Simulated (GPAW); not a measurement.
**LiMgBN2: second-harmonic generation and kin**

How strongly does LiMgBN2 double the frequency of light?

Program: GPAW 26.7.0. Level of theory: DFT, LDA, plane-wave PAW (GPAW data sets), scalar-relativistic, independent-particle second-harmonic generation. Results are calculated unless marked as measured.

Most raw output is cut from this account.

**1. The starting structure**

It takes space group I-4m2 (No. 119, tetragonal). The conventional cell has a = 3.819 Å, b = 3.819 Å, c = 8.887 Å, α = 90.00°, β = 90.00°, γ = 90.00°. Mg has 4 N at 2.10 Å nearest. N has 1 B at 1.34 Å and 2 Li at 2.10 Å and 2 Mg at 2.10 Å nearest. B has 2 N at 1.34 Å nearest. Nearest to Li lie 4 N at 2.10 Å. Farther neighbours and most contacts between anions are not listed.

**2. Ground state**

First the ground state: is it a metal or has it a gap?

This step: DFT, LDA, plane-wave PAW (GPAW data sets), scalar-relativistic, ground state (GPAW 26.7.0).

The input, gs.py:

```python
from ase import Atoms
from ase.dft.bandgap import bandgap
from gpaw import GPAW, PW, FermiDirac

atoms = Atoms(['Mg', 'N', 'N', 'B', 'Li'],
              cell=[[-1.909656000000, 1.909656000000, 4.443522000000],
                    [1.909656000000, -1.909656000000, 4.443522000000],
                    [1.909656000000, 1.909656000000, -4.443522000000]],
              scaled_positions=[[0.750000000000, 0.250000000000, 0.500000000000],
                                [0.348736500000, 0.348736500000, 0.000000000000],
                                [0.651263500000, 0.651263500000, 0.000000000000],
                                [0.500000000000, 0.500000000000, 0.000000000000],
                                [0.250000000000, 0.750000000000, 0.500000000000]],
              pbc=[True, True, True])
atoms.calc = GPAW(mode=PW(500), xc='LDA', kpts={'size': (8, 8, 8), 'gamma': True},
                  occupations=FermiDirac(0.05), maxiter=150, txt='gs.txt')
print('energy (eV)', atoms.get_potential_energy())
print('Fermi level (eV)', atoms.calc.get_fermi_level())
print('valence electrons', atoms.calc.get_number_of_electrons())
print('gap (eV)', bandgap(atoms.calc, output=None)[0])
print('direct gap (eV)', bandgap(atoms.calc, direct=True, output=None)[0])
atoms.calc.write('gs.gpw')
```

On the command line:

```console
OMP_NUM_THREADS=1 python gs.py
```

The job ended after 38 s (1 thread of Arm Neoverse V2, shared host; peak memory 0.2 GiB).

This step gave:

| Property | Result |
| --- | --- |
| energy | -33.28 eV |
| Fermi energy | 2.520 eV |
| gap on the k-mesh | 2.336 eV |
| direct gap on the mesh | 3.235 eV |
| electrons | 24 |

There is a gap, 2.34 eV on this mesh (points off the mesh can give less).

**3. Momentum matrix elements**

Second-order sums need momentum matrix elements between all pairs of bands on a mesh that isn't folded by the point group.

This step: DFT, LDA, plane-wave PAW (GPAW data sets), scalar-relativistic, bands at fixed density, momentum matrix elements (GPAW 26.7.0).

The input, nlo.py:

```python
from ase.dft.bandgap import bandgap
from gpaw import GPAW, FermiDirac
from gpaw.nlopt.matrixel import make_nlodata

calc = GPAW('gs.gpw').fixed_density(kpts={'size': (8, 8, 8), 'gamma': False}, nbands=37, convergence={'bands': 31},
                                    occupations=FermiDirac(0.001), symmetry={'point_group': False, 'time_reversal': True}, txt='nlo.txt')
print('gap (eV)', bandgap(calc, output=None)[0])
print('direct gap (eV)', bandgap(calc, direct=True, output=None)[0])
print('top band over the Fermi level (eV)', min(calc.get_eigenvalues(kpt=k)[30] for k in range(len(calc.get_ibz_k_points()))) - calc.get_fermi_level())
calc.write('nlo.gpw', mode='all')
make_nlodata('nlo.gpw', ni=0, nf=31).write('mml.npz')
```

On the command line:

```console
OMP_NUM_THREADS=1 python nlo.py
```

It took 6.4 min on 1 thread; peak memory 0.6 GiB.

Read-outs, printed or worked out from the files:

| Quantity | Value |
| --- | --- |
| direct gap on the mesh | 3.259 eV |

**4. Second-harmonic generation**

The second-order response, which needs sums over three bands.

This step: DFT, LDA, plane-wave PAW (GPAW data sets), scalar-relativistic, independent-particle second-harmonic generation (GPAW 26.7.0).

The input, shg.py:

```python
import numpy as np
from gpaw.mpi import world
from gpaw.nlopt.basic import NLOData
from gpaw.nlopt.shg import get_shg

nlodata = NLOData.load('mml.npz', comm=world)
w = np.linspace(0.05, 6, 121)
for pol in ['xxz', 'zxx']:
    x = get_shg(nlodata, freqs=w, eta=0.1, pol=pol, eshift=0, gauge='lg', out_name=f'shg_{pol}.npy')
    np.savetxt(f'shg_{pol}.txt', np.c_[w, x[1].real * 1e12, x[1].imag * 1e12], fmt='%.5g', header='eV, Re and Im chi(2) in pm/V')
```

On the command line:

```console
OMP_NUM_THREADS=1 python shg.py
```

Run time: 66 s. Hardware: 1 thread; peak memory 0.11 GiB.

This step gave:

| Item | Value |
| --- | --- |
| largest chi(2) component at low energy | 2.723 pm/V |
| largest chi(2) at a resonance | 29.78 pm/V |

Sum at mesh points, not converged in k. |χ(2)(−2ω;ω,ω)| against pump photon energy:

```csv
pump photon energy (eV),xxz (pm/V),zxx (pm/V)
0.25,1.27,2.75
0.50,1.36,2.83
0.75,1.52,2.99
1.00,1.83,3.23
1.25,2.48,3.62
1.50,4.30,4.26
1.75,7.27,5.62
2.00,5.10,8.04
2.25,2.91,9.19
2.50,3.43,11.7
2.75,3.12,13.9
3.00,3.25,10.8
3.25,6.71,17.8
3.50,2.92,17.7
3.75,8.66,4.82
4.00,9.05,5.29
4.25,16.9,5.91
4.50,20.7,2.80
4.75,10.7,9.69
5.00,10.7,16.7
5.25,5.13,14.4
5.50,29.6,11.9
5.75,10.4,5.56
6.00,2.75,4.49
```

**5. Broadening in the shift current, 0.2 eV**

This step: DFT, LDA, plane-wave PAW (GPAW data sets), scalar-relativistic, independent-particle shift current (GPAW 26.7.0).

The input, shift.py:

```python
import numpy as np
from gpaw.mpi import world
from gpaw.nlopt.basic import NLOData
from gpaw.nlopt.shift import get_shift

nlodata = NLOData.load('mml.npz', comm=world)
w = np.linspace(0.0, 8, 121)
for pol in ['xxz', 'zxx']:
    x = get_shift(nlodata, freqs=w, eta=0.2, pol=pol, eshift=0, Etol=0.01, out_name=f'shift_{pol}.npy')
    np.savetxt(f'shift_{pol}.txt', np.c_[w, x[1].real * 1e6], fmt='%.5g', header='eV, sigma in uA/V^2')
```

On the command line:

```console
OMP_NUM_THREADS=1 python shift.py
```

The job ended after 1.9 s (1 thread; peak memory 0.11 GiB).

Read-outs, printed or worked out from the files:

```
largest shift conductivity in size : 7.1 uA/V²
```

Sum at mesh points, not converged in k. Table of shift-current conductivity by photon energy; values in uA/V²:

```csv
photon energy (eV),xxz,zxx
0.00,0,0
0.25,1.1e-4,-8.7e-4
0.50,2.5e-4,-0.00176
0.75,4.3e-4,-0.00269
1.00,7.1e-4,-0.00367
1.25,0.00111,-0.00471
1.50,0.00173,-0.00578
1.75,0.00268,-0.00683
2.00,0.00415,-0.00765
2.25,0.00656,-0.00774
2.50,0.0107,-0.00564
2.75,0.0189,0.00327
3.00,0.0387,0.0374
3.25,0.0907,0.162
3.50,0.129,0.297
3.75,0.194,0.211
4.00,0.540,0.0216
4.25,0.395,-0.0381
4.50,0.241,-0.443
4.75,0.341,-0.743
5.00,0.623,-1.66
5.25,0.636,-4.40
5.50,0.582,-6.78
5.75,-0.128,-3.30
6.00,0.356,-3.06
6.25,0.431,-5.52
6.50,0.535,-2.98
6.75,-0.573,0.267
7.00,-2.23,2.59
7.25,-4.09,2.60
7.50,-3.48,3.90
7.75,-3.80,4.87
8.00,-3.85,5.24
```

**6. Outcome**

* largest chi(2) component at low energy (second-harmonic generation, zxx): 2.72 pm/V
* largest shift conductivity in size (broadening in the shift current, 0.2 eV): 7.1 uA/V²

What this shows: The largest component at low energy is 2.72 pm/V; the highest resonance of the components run reaches 30 pm/V on the program's fine grid, a height that hangs on mesh and broadening. Heights and fine structure depend on the k-mesh and the broadening typed. These are independent-particle sums without local fields or excitons, and a gap that is too small makes χ(2) too large. Far below the gap xxz and zxx should agree (Kleinman symmetry); they don't here, so these values are doubtful. Second-order sums converge slowly in k, and this mesh is coarse, so single components can be off by a large factor. Besides steps told in other documents, this task had 1 run with a known fault of program or setting; those not told in a step above aren't shown.

[Machine, clock and banner lines and Python warnings are left out of the logs.]

[Logs are printed without paths, hosts, clocks, repeated set-up lines and the standing remarks that a program may print on its own settings, such as how far it seeks lower states.]

[Hosts, paths, dates, database ids (printed as entryN), source tags and the programs' standing remarks are cut or masked in the printed files.]
